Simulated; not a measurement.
# GdGa2: parallel and opposed starts

Aim: find out whether GdGa2 carries moments, and which collinear order costs least.

Method: PBEsol with U = 6 eV on Gd f; plane-wave spin-polarised DFT, collinear, default PAW files, self-consistent single point.

In doubt: couplings from runs with rigid moments are approximate, which bears on exchange couplings and what follows from them.

## Step 1: The structure

It takes space group P6/mmm (No. 191, hexagonal). Conventional cell: a = 4.223 Å, b = 4.223 Å, c = 4.137 Å, α = 90.00°, β = 90.00°, γ = 120.00°. Nearest to Gd lie 12 Ga at 3.20 Å. Nearest to Ga lie 3 Ga at 2.44 Å and 6 Gd at 3.20 Å. Farther neighbours are not listed.

Coordinates:

```cif
data_structure
_symmetry_space_group_name_H-M 'P 1'
_symmetry_Int_Tables_number 1
_cell_length_a 4.2230
_cell_length_b 4.2230
_cell_length_c 4.1370
_cell_angle_alpha 90.000
_cell_angle_beta 90.000
_cell_angle_gamma 120.000
_cell_volume 63.89
loop_
_atom_site_label
_atom_site_type_symbol
_atom_site_fract_x
_atom_site_fract_y
_atom_site_fract_z
_atom_site_occupancy
Gd1 Gd 0.00000 0.00000 0.00000 1
Ga2 Ga 0.33333 0.66667 0.50000 1
Ga3 Ga 0.66667 0.33333 0.50000 1
```

## Step 2: Order 1, typed as ferro +

A self-consistent run from these starting moments shows which magnetic state they lead to.

All moments start parallel, the simplest order.

The input, input.yaml:

```yaml
crystal:
  lattice:
    - [4.223, 0.0, 0.0]
    - [-2.1115, 3.6572252802, 0.0]
    - [0.0, 0.0, 4.137]
  atoms:
    - { symbol: Gd, position: [0.0, 0.0, 0.0], spin: 7.0 }
    - { symbol: Ga, position: [0.3333333333, 0.6666666667, 0.5] }
    - { symbol: Ga, position: [0.6666666667, 0.3333333333, 0.5] }
magnetization:
  spin_polarized: true
kpoints:
  mp_grid: { grid: [10, 10, 10] }
hamiltonian:
  xc: pbesol
  hubbard: { sites: [{ species: Gd, l: f, u_eff: 6.0 }] }
scf:
  occupations: { method: fermi_dirac, width: 0.1 }
  lower_state_search: "off"
checkpoint:
  write: ground.run
  compress: false
  write_wavefunctions: false
  write_every: 100000
```

Started as:

```console
> dft run input.yaml --threads 2 --pin off --max-ram 5120MiB --backend cpu --events-out ev --progress --plain --runs-dir out
```

Numbers of over 12 decimals in the logs are rounded to 6 here.

The log of the run:

```text
Gd: projections on atomic orbitals take those of the free atom [Kr 4d10] 4f7 5s2 5p6 5d1 6s2, of charge +0.00 (hamiltonian.pseudopotentials.projection_atoms); the dataset's partial waves leave at most 2.5e-4 of an orbital's norm unspanned inside its sphere
Ga: projections on atomic orbitals take those of the free atom [Ar] 3d10 4s2 4p1, of charge +0.00 (hamiltonian.pseudopotentials.projection_atoms); the dataset's partial waves leave at most 1.1e-6 of an orbital's norm unspanned inside its sphere
Engine: dft, aarch64-unknown-linux-gnu
Pseudopotentials: kind: paw
Pseudopotential: Gd, paw, valence charge 18, recommended cutoff 420 eV (normal), Gd.paw
Pseudopotential: Ga, paw, valence charge 13, recommended cutoff 420 eV (normal), Ga.paw
Functional definition: PBEsol
  exchange = pbesol_x
  correlation = pbesol_c
Crystal: 3 atoms, lattice volume = 63.894 Å³
Basis set: ecut = 420 eV, 1219 PW (Γ)
Bands: 31, of which v1, the nominal top of the filled ones, is band 22 counted from 1 (21 counted from 0)
Symmetry: 24 space group operations
Space group: P6/mmm (ITA 191), of the structure as read, at distance tolerance 4.0e-5 Å
Magnetic group: BNS 191.233 (UNI 1463), of the structure as read, at distance tolerance 4.0e-5 Å
k-points: 84 of 1000
Non-local potential: Gd, projectors of the file, l = 0: 3, l = 1: 2, l = 2: 2, l = 3: 3
Non-local potential: Ga, projectors of the file, l = 0: 2, l = 1: 2, l = 2: 3, l = 3: 1
PAW form: soft (Blöchl's): semilocal exchange-correlation on the pseudo side does not see the compensation charge
PAW frozen core: Gd, regenerated for the run's functional, and the local potential with it (the file was generated under x = pbe(κ = 0.804, μ = 0.219515), c = pbe(β = 0.066725))
PAW frozen core: Ga, regenerated for the run's functional, and the local potential with it (the file was generated under x = pbe(κ = 0.804, μ = 0.219515), c = pbe(β = 0.066725))
PAW one-centre angular grid: Gd, 590 points (default); XC on 64 Gauss nodes
PAW one-centre angular grid: Ga, 590 points (default); XC on 64 Gauss nodes
Initial density: superposition of atomic densities (chi_scale 0.1, normalization cell, long waves kept (reshape's long-wave potential 0.00 eV rms))
Starting moments: Σ|m| = 7 μB on 1 of 3 sites
Initial wavefunctions: pseudopotential atomic-orbital guess
Functional: x = pbesol(κ = 0.804, μ = 0.123457), c = pbesol(β = 0.046)
SCF iter   1: F=—  HF=-16714.041082 eV  |F-HF|=—  |Δ(HF+E_count)|=         —  Δρ=2.15e-1 (↑1.74e-1 ↓2.15e-1)  dr2=1.97e0  dr2_m=2.19e1  M=7.612 μB ∫|m|=7.727 μB  β_m=1.00  ethr=3.10e-3  ⟨swp⟩=5.6  Hψ=21619  notcnv=0
preconditioner: auto → Kerker (q_TF=auto, 2.564 Å⁻¹)  [metal: Δε(μ)=0.025 eV  Ē_g=14.001 eV  σ=0.100 eV  W_gap=0.06  n_scr=20 (ndim 8)  ℏωp=30.1 eV  f_vac=0.000  D(μ)=1.30/eV (n_scr^D=8)]
spin=Collinear: Kerker preconditioning applied to the charge; magnetization (m = ρ↑ − ρ↓) channel mixes plain (no charge-response kernel on spin).
SCF iter   2: F=—  HF=-16709.985566 eV  |F-HF|=—  |Δ(HF+E_count)|=    4.06e0  Δρ=3.10e-2 (↑1.50e-2 ↓3.10e-2)  dr2=7.74e-1  dr2_m=1.23e-1  M=7.359 μB ∫|m|=7.497 μB  β_m=0.30  ethr=3.10e-3  ⟨swp⟩=2.4  Hψ=11783  notcnv=0  defer=228
SCF iter   3: F=—  HF=-16713.454237 eV  |F-HF|=—  |Δ(HF+E_count)|=    3.47e0  Δρ=1.53e-2 (↑1.26e-2 ↓1.53e-2)  dr2=6.97e-2  dr2_m=9.21e-2  M=7.334 μB ∫|m|=7.463 μB  β_m=0.30  ethr=1.76e-3  ⟨swp⟩=2.5  Hψ=10579  notcnv=0  defer=229
SCF iter   4: F=—  HF=-16714.977501 eV  |F-HF|=—  |Δ(HF+E_count)|=    1.52e0  Δρ=1.04e-2 (↑1.04e-2 ↓8.85e-3)  dr2=1.23e-2  dr2_m=4.99e-2  M=7.312 μB ∫|m|=7.434 μB  β_m=0.30  ethr=1.58e-4  ⟨swp⟩=2.6  Hψ=11334  notcnv=0  defer=229
SCF iter   5: F=—  HF=-16715.694998 eV  |F-HF|=—  |Δ(HF+E_count)|=   7.17e-1  Δρ=8.38e-3 (↑8.38e-3 ↓5.32e-3)  dr2=6.87e-3  dr2_m=2.57e-2  M=7.297 μB ∫|m|=7.414 μB  β_m=0.30  ethr=2.80e-5  ⟨swp⟩=2.5  Hψ=10254  notcnv=0  defer=226
SCF iter   6: F=—  HF=-16716.022522 eV  |F-HF|=—  |Δ(HF+E_count)|=   3.28e-1  Δρ=4.84e-3 (↑4.84e-3 ↓4.24e-3)  dr2=3.23e-4  dr2_m=1.20e-2  M=7.286 μB ∫|m|=7.399 μB  β_m=0.30  ethr=1.56e-5  ⟨swp⟩=2.0  Hψ=9455  notcnv=0  defer=225
Mixer restart at iter 6: flushing history
spin-set hold released at iteration 6 (site moments contracting): the magnetisation degrees of freedom join the quasi-Newton model from the next iteration; the mixer history was flushed
SCF iter   7: F=—  HF=-16716.186943 eV  |F-HF|=—  |Δ(HF+E_count)|=   1.64e-1  Δρ=3.37e-3 (↑3.37e-3 ↓2.74e-3)  dr2=3.50e-4  dr2_m=5.41e-3  M=7.276 μB ∫|m|=7.387 μB  β_m=0.65  ethr=7.35e-7  ⟨swp⟩=2.4  Hψ=10296  notcnv=0  defer=225
SCF iter   8: F=—  HF=-16716.350609 eV  |F-HF|=—  |Δ(HF+E_count)|=   1.64e-1  Δρ=1.02e-3 (↑1.02e-3 ↓2.92e-4)  dr2=3.94e-4  dr2_m=2.40e-4  M=7.249 μB ∫|m|=7.349 μB  β_m=0.62  ethr=7.35e-7  ⟨swp⟩=3.1  Hψ=13705  notcnv=0  defer=216
SCF iter   9: F=—  HF=-16716.350421 eV  |F-HF|=—  |Δ(HF+E_count)|=   1.88e-4  Δρ=2.44e-4 (↑2.44e-4 ↓1.98e-4)  dr2=3.02e-5  dr2_m=2.26e-5  M=7.248 μB ∫|m|=7.347 μB  β_m=0.67  ethr=7.35e-7  ⟨swp⟩=2.1  Hψ=9664  notcnv=0  defer=204
SCF iter  10: F=—  HF=-16716.350446 eV  |F-HF|=—  |Δ(HF+E_count)|=   2.48e-5  Δρ=1.42e-4 (↑1.42e-4 ↓7.70e-5)  dr2=1.87e-5  dr2_m=4.88e-6  M=7.246 μB ∫|m|=7.345 μB  β_m=0.83  ethr=6.87e-8  ⟨swp⟩=2.0  Hψ=8907  notcnv=0  defer=201
SCF iter  11: F=—  HF=-16716.350449 eV  |F-HF|=—  |Δ(HF+E_count)|=   3.32e-6  Δρ=4.85e-5 (↑4.85e-5 ↓3.40e-5)  dr2=4.10e-6  dr2_m=3.14e-7  M=7.245 μB ∫|m|=7.343 μB  β_m=0.72  ethr=4.26e-8  ⟨swp⟩=2.0  Hψ=8265  notcnv=0  defer=201
SCF iter  12: F=—  HF=-16716.350447 eV  |F-HF|=—  |Δ(HF+E_count)|=   1.73e-6  Δρ=1.95e-5 (↑1.51e-5 ↓1.95e-5)  dr2=1.09e-6  dr2_m=3.47e-8  M=7.245 μB ∫|m|=7.343 μB  β_m=0.84  ethr=9.31e-9  ⟨swp⟩=2.0  Hψ=8344  notcnv=0  defer=201
SCF iter  13: F=—  HF=-16716.350447 eV  |F-HF|=—  |Δ(HF+E_count)|=   1.01e-7  Δρ=5.53e-6 (↑4.54e-6 ↓5.53e-6)  dr2=1.41e-7  dr2_m=1.77e-9  M=7.245 μB ∫|m|=7.342 μB  β_m=0.92  ethr=2.47e-9  ⟨swp⟩=2.0  Hψ=8718  notcnv=0  defer=201
SCF iter  14: F=-16716.350447 eV  HF=-16716.350447 eV  |F-HF|=5.24e-9  |Δ(HF+E_count)|=   3.27e-8  Δρ=1.14e-6 (↑1.11e-6 ↓1.14e-6)  dr2=8.69e-9  dr2_m=2.54e-11  M=7.245 μB ∫|m|=7.342 μB  ethr=2.27e-10  ⟨swp⟩=2.8  Hψ=10073  notcnv=0
SCF 1 converged in 14 iterations: F = -16716.350447 eV  dr2 = 8.69e-9
  greatest PAW one-centre occupation: 0.998 electrons in one spin orbital (limit 2), on the Gd atom at site 0 (counted from 0), in its partial waves of l = 0
SCF converged after 14 iterations
Magnetization: 7.2446 μB (25.6223 up, 18.3777 down)
Absolute magnetization: 7.3379 μB (∫|ρ↑−ρ↓|, with the PAW one-centre terms)
Spin contamination: 0.0213 ħ² per cell (⟨S²⟩ above its minimum at these occupations)
Per-site moments (μB) at R_I (Å): [(7.132887, 1.318921), (-0.014827, 1.005737), (-0.014827, 1.005737)]
Free energy (F): -16716.350447 eV
Harris-Foulkes:  -16716.350447 eV  (|F-HF|=5.24e-9)
Internal energy: -16716.308110 eV  (E = F + TS)
E sigma→0 (E₀):  -16716.329279 eV
Entropy (-TS):   -0.042337 eV (-14.112 meV/atom)
Fermi energy:    11.827318 eV
--- Per-component energies (eV) ---
  E_band       = -74.204460
  E_kinetic    = 637.762690
  E_local      = -5592.222425  (includes V_loc(G=0)·N_el)
  E_nonlocal   = 1134.998605
  E_hartree    = 2527.823069
  E_xc         = -371.557237
  E_vxc        = -372.265867  (∫ρ·V_xc dr)
  E_hubbard    = 0.054691  (on-site DFT+U / exact-exchange correction)
  E_vhub       = -20.922406  (the Hubbard potential's part of the band-sum identity)
  E_paw        = -10238.980532  (= ΣΔE_a)
  E_vpaw       = -917.203824  (= ΣTr[D̂ρ^β])
  E_aug_tail   = -0.000223  (compensation charges beyond the density's cutoff)
  E_ewald      = -4816.573875
  E_core_change = 2.387126  (= ΣΔE_core)
  E_smearing   = -0.042337  (= −TS)
  E_closure    = -0.000000  (closes the sum)
  Σ components = -16716.350447   (vs F -16716.350447, Δ=0.00e0)
Occupation matrices written to <dir>
```

The job ended after 16 s (2 threads of Arm Neoverse V1, shared host; peak memory 0.57 GiB; 31 s of CPU time).

Site moment by atom:

```tsv
atom	site moment (μB)
Gd1	7.13
Ga2	-0.01
Ga3	-0.01
```

The run ends ferromagnetic, with moments up to 7.13 μB.

## Step 3: Start 2: antiferro q=(0,1/2,1/2) +−

Wavevectors q are in fractions of the reciprocal vectors of the first cell as typed.

Now an order with opposed moments, at the same cutoff and smearing.

The cell is doubled to 6 atoms to hold this order.

input.yaml, the sections that differ from step 2:

```yaml
crystal:
  lattice:
    - [4.223, 0.0, 0.0]
    - [-4.223, 7.3144505604, 0.0]
    - [-2.1115, 3.6572252802, 4.137]
  atoms:
    - { symbol: Gd, position: [0.0, 0.0, 0.0], spin: 7.0 }
    - { symbol: Gd, position: [0.0, 0.5, 0.0], spin: -7.0 }
    - { symbol: Ga, position: [0.3333333333, 0.0833333333, 0.5] }
    - { symbol: Ga, position: [0.3333333333, 0.5833333333, 0.5] }
    - { symbol: Ga, position: [0.6666666667, 0.9166666666, 0.5] }
    - { symbol: Ga, position: [0.6666666667, 0.4166666666, 0.5] }
kpoints:
  mp_grid: { grid: [10, 5, 10] }
# magnetization, hamiltonian, scf, checkpoint: as in step 2
```

The log of the run:

```text
[...]
Crystal: 6 atoms, lattice volume = 127.787 Å³
Basis set: ecut = 420 eV, 2471 PW (Γ)
Bands: 62, of which v1, the nominal top of the filled ones, is band 44 counted from 1 (43 counted from 0)
Symmetry: 8 space group operations
[...]
k-points: 93 of 500
[...]
Starting moments: Σ|m| = 14 μB on 2 of 6 sites
Starting magnetic order: antiferromagnet; a translation exchanges its spin sublattices: spin-degenerate at every k-point
[...]
SCF iter   1: F=—  HF=-33428.202418 eV  |F-HF|=—  |Δ(HF+E_count)|=         —  Δρ=1.96e-1 (↑1.96e-1 ↓1.96e-1)  dr2=3.95e0  dr2_m=4.38e1  M=0.000 μB ∫|m|=15.306 μB  β_m=1.00  ethr=3.10e-3  ⟨swp⟩=5.6  Hψ=21868  notcnv=0  defer=121
[...]
SCF iter  14: F=-33432.706713 eV  HF=-33432.706713 eV  |F-HF|=7.80e-9  |Δ(HF+E_count)|=   3.84e-8  Δρ=1.02e-6 (↑1.02e-6 ↓1.02e-6)  dr2=1.38e-8  dr2_m=1.66e-11  M=0.000 μB ∫|m|=14.667 μB  ethr=1.14e-10  ⟨swp⟩=3.0  Hψ=13956  notcnv=0
SCF 1 converged in 14 iterations: F = -33432.706713 eV  dr2 = 1.38e-8
[...]
SCF converged after 14 iterations
Magnetization: 0.0000 μB (44.0000 up, 44.0000 down)
Absolute magnetization: 14.6700 μB (∫|ρ↑−ρ↓|, with the PAW one-centre terms)
[...]
Per-site moments (μB) at R_I (Å): [(7.139139, 1.318921), (-7.139139, 1.318921), (-1.1061273740709266e-16, 1.005737), (9.265370889862763e-17, 1.005737), (-1.0396463618841396e-16, 1.005737), (-7.221111991019096e-17, 1.005737)]
Free energy (F): -33432.706713 eV
[...]
Internal energy: -33432.620010 eV  (E = F + TS)
E sigma→0 (E₀):  -33432.663361 eV
Entropy (-TS):   -0.086703 eV (-14.451 meV/atom)
Fermi energy:    11.813227 eV
[...]
Occupation matrices written to <dir>
```

It took 38 s on 2 threads; peak memory 1.3 GiB; 75 s of CPU time.

Site moment by atom:

```tsv
atom	site moment (μB)
Gd1	7.14
Gd2	-7.14
Ga3	0.00
Ga4	0.00
Ga5	0.00
Ga6	0.00
```

The run ends antiferromagnetic, with moments up to 7.14 μB, 0.970 meV an atom below the first run in free energy.

## Step 4: Run 3 (antiferro q=(0,1/2,0) +−)

The density is converged from the given moments; the state reached depends on that start.

The cell is doubled to 6 atoms to hold this order.

This run holds the same structure in another cell (c 5.912 → 4.137 Å, α 44.4 → 90.0°, β 110.9 → 90.0°).

input.yaml, the sections that differ from step 3:

```yaml
crystal:
  lattice:
    - [4.223, 0.0, 0.0]
    - [-4.223, 7.3144505604, 0.0]
    - [0.0, 0.0, 4.137]
  atoms:
    - { symbol: Gd, position: [0.0, 0.0, 0.0], spin: 7.0 }
    - { symbol: Gd, position: [0.0, 0.5, 0.0], spin: -7.0 }
    - { symbol: Ga, position: [0.3333333333, 0.3333333334, 0.5] }
    - { symbol: Ga, position: [0.3333333333, 0.8333333333, 0.5] }
    - { symbol: Ga, position: [0.6666666667, 0.1666666666, 0.5] }
    - { symbol: Ga, position: [0.6666666667, 0.6666666666, 0.5] }
# magnetization, kpoints, hamiltonian, scf, checkpoint: as in step 3
```

The log of the run:

```text
[...]
Crystal: 6 atoms, lattice volume = 127.787 Å³
Basis set: ecut = 420 eV, 2459 PW (Γ)
Bands: 62, of which v1, the nominal top of the filled ones, is band 44 counted from 1 (43 counted from 0)
[... 1 set-up line left out ...]
[...]
k-points: 108 of 500
[...]
Starting moments: Σ|m| = 14 μB on 2 of 6 sites
[...]
Per-site moments (μB) at R_I (Å): [(7.149188, 1.318921), (-7.149188, 1.318921), (0.00149181, 1.005737), (-0.0014918, 1.005737), (-0.0014918, 1.005737), (0.00149181, 1.005737)]
Free energy (F): -33432.712118 eV
[...]
Internal energy: -33432.625814 eV  (E = F + TS)
E sigma→0 (E₀):  -33432.668966 eV
Entropy (-TS):   -0.086304 eV (-14.384 meV/atom)
Fermi energy:    11.811437 eV
[...]
Occupation matrices written to <dir>
[key lines of the parts left out:]
SCF converged after 14 iterations
Magnetization: -0.0000 μB (44.0000 up, 44.0000 down)
```

The job ended after 97 s (2 threads; peak memory 1.6 GiB).

Site moment by atom:

```tsv
atom	site moment (μB)
Gd1	7.15
Gd2	-7.15
Ga3	0.00
Ga4	0.00
Ga5	0.00
Ga6	0.00
```

The run ends antiferromagnetic, with moments up to 7.15 μB, 1.87 meV an atom below the first run in free energy.

## Step 5: Run 4 (antiferro q=(0,0,1/2) +−)

This order needs a doubled cell of 6 atoms.

This run holds the same structure in another cell (b 8.446 → 4.223 Å, c 4.137 → 8.274 Å).

input.yaml, the sections that differ from step 4:

```yaml
crystal:
  lattice:
    - [4.223, 0.0, 0.0]
    - [-2.1115, 3.6572252802, 0.0]
    - [0.0, 0.0, 8.274]
  atoms:
    - { symbol: Gd, position: [0.0, 0.0, 0.0], spin: 7.0 }
    - { symbol: Gd, position: [0.0, 0.0, 0.5], spin: -7.0 }
    - { symbol: Ga, position: [0.3333333333, 0.6666666667, 0.25] }
    - { symbol: Ga, position: [0.3333333333, 0.6666666667, 0.75] }
    - { symbol: Ga, position: [0.6666666667, 0.3333333333, 0.25] }
    - { symbol: Ga, position: [0.6666666667, 0.3333333333, 0.75] }
kpoints:
  mp_grid: { grid: [10, 10, 5] }
# magnetization, hamiltonian, scf, checkpoint: as in step 4
```

The log of the run:

```text
[...]
Crystal: 6 atoms, lattice volume = 127.787 Å³
Basis set: ecut = 420 eV, 2493 PW (Γ)
Bands: 62, of which v1, the nominal top of the filled ones, is band 44 counted from 1 (43 counted from 0)
[... 1 set-up line left out ...]
[...]
k-points: 42 of 500
[...]
Starting moments: Σ|m| = 14 μB on 2 of 6 sites
[...]
Per-site moments (μB) at R_I (Å): [(7.119374, 1.318921), (-7.119374, 1.318921), (9.887836086221104e-17, 1.005737), (4.781797844098662e-16, 1.005737), (1.479111288037213e-16, 1.005737), (2.548523700713024e-16, 1.005737)]
Free energy (F): -33432.694356 eV
[...]
Internal energy: -33432.606466 eV  (E = F + TS)
E sigma→0 (E₀):  -33432.650411 eV
Entropy (-TS):   -0.087890 eV (-14.648 meV/atom)
Fermi energy:    11.818248 eV
[...]
Occupation matrices written to <dir>
[key lines of the parts left out:]
SCF converged after 14 iterations
Magnetization: 0.0000 μB (44.0000 up, 44.0000 down)
```

Elapsed: 20 s, on 2 threads; peak memory 0.84 GiB; 38 s of CPU time.

The run ends antiferromagnetic, with moments up to 7.12 μB, 1.09 meV an atom above the first run in free energy.

## Step 6: Ranking

Lowest of the starts tried; no proof of the ground state. Ranking, by row:

```tsv
typed order	final state	order kept	energy over the lowest (meV an atom)	energy (meV a magnetic atom)	largest moment (μB)	net moment (μB a cell)	atoms
antiferro q=(0,1/2,0) +-	antiferromagnetic	yes	0	0	7.149	0	6
antiferro q=(0,1/2,1/2) +-	antiferromagnetic	yes	0.901	2.703	7.139	0	6
ferro +	ferromagnetic	yes	1.871	5.612	7.133	7.245	3
antiferro q=(0,0,1/2) +-	antiferromagnetic	yes	2.96	8.881	7.119	0	6
```

## Step 7: Do the couplings give these energies?

Couplings from a run on the lowest state (rigid moments), for some of the shells:

```tsv
pair	distance (Å)	mean J (meV)	range within the shell (meV)
Gd–Gd	4.14	0.733	0
Gd–Gd	4.22	-0.453	0.17
Gd–Gd	5.91	-0.0151	0.064
Gd–Gd	7.31	-0.0423	0.012
Gd–Gd	8.27	0.0259	0
Gd–Gd	8.40	0.0657	0
Gd–Gd	8.45	-0.0217	0.013
Gd–Gd	9.29	-0.0198	0
```

With E = −Σ J e·e over ordered pairs, summed pair by pair out to 11.82 Å, the orders cost (meV a magnetic atom):

```tsv
typed order	self-consistent	from the couplings
antiferro q=(0,1/2,0) +-	0.0	0.0
antiferro q=(0,1/2,1/2) +-	2.7	2.9
ferro +	5.6	4.8
antiferro q=(0,0,1/2) +-	8.9	8.6
```

## Step 8: Summary of results

* lowest state found: antiferromagnetic (typed antiferro q=(0,1/2,0) +−)
* largest site moment in that state: 7.15 μB
* net moment a cell in that state: 0 μB
* next state: antiferromagnetic, 2.70 meV a magnetic atom higher

In words: Of the runs that finished, the antiferromagnetic state from the start «antiferro q=(0,1/2,0) +−» lies lowest, with moments up to 7.15 μB, 2.7 meV a magnetic atom below the next, another antiferromagnetic state. The moments on Gd change by no more than 1 % between the orders, so they keep their size. A coupling run on the lowest state with moments reads a negative rotation (-0.71 meV a cell at q = (0.17, -0.17, 0.00) of its cell, a point of a coarse mesh), so another order, collinear or not, may lie lower; for orders in the ranking the self-consistent energies outweigh this reading. The couplings rank the orders as the self-consistent runs do; the largest miss is 0.838 meV, on an order at 5.61 meV.

To bear in mind: Only free energies at a smearing of 0.1 eV are compared; with states at the Fermi level the differences shift at zero width. Only the starts of this study were tried; further patterns, canted and longer-period orders are not in the ranking. The cell is a database entry; whether it is the phase that this substance takes at low temperature was not checked, so the results belong to this structure alone. The program's own search for lower states was off in the run that this rests on. The 4f shell is half filled, so it carries no orbital moment to first order.

[Logs and program files are shortened in this print: banners, set-up blocks, solver, clock and traceback lines can be left out without a mark of their own.]

[Logs are printed without paths, hosts, clocks, repeated set-up lines and the standing remarks that a program may print on its own settings, such as how far it seeks lower states.]

[Hosts, paths, dates, database ids (printed as entryN), source tags and the programs' standing remarks are cut or masked in the printed files.]

[Where a cell is said to come from a database of computed structures, the database is the Materials Project.]
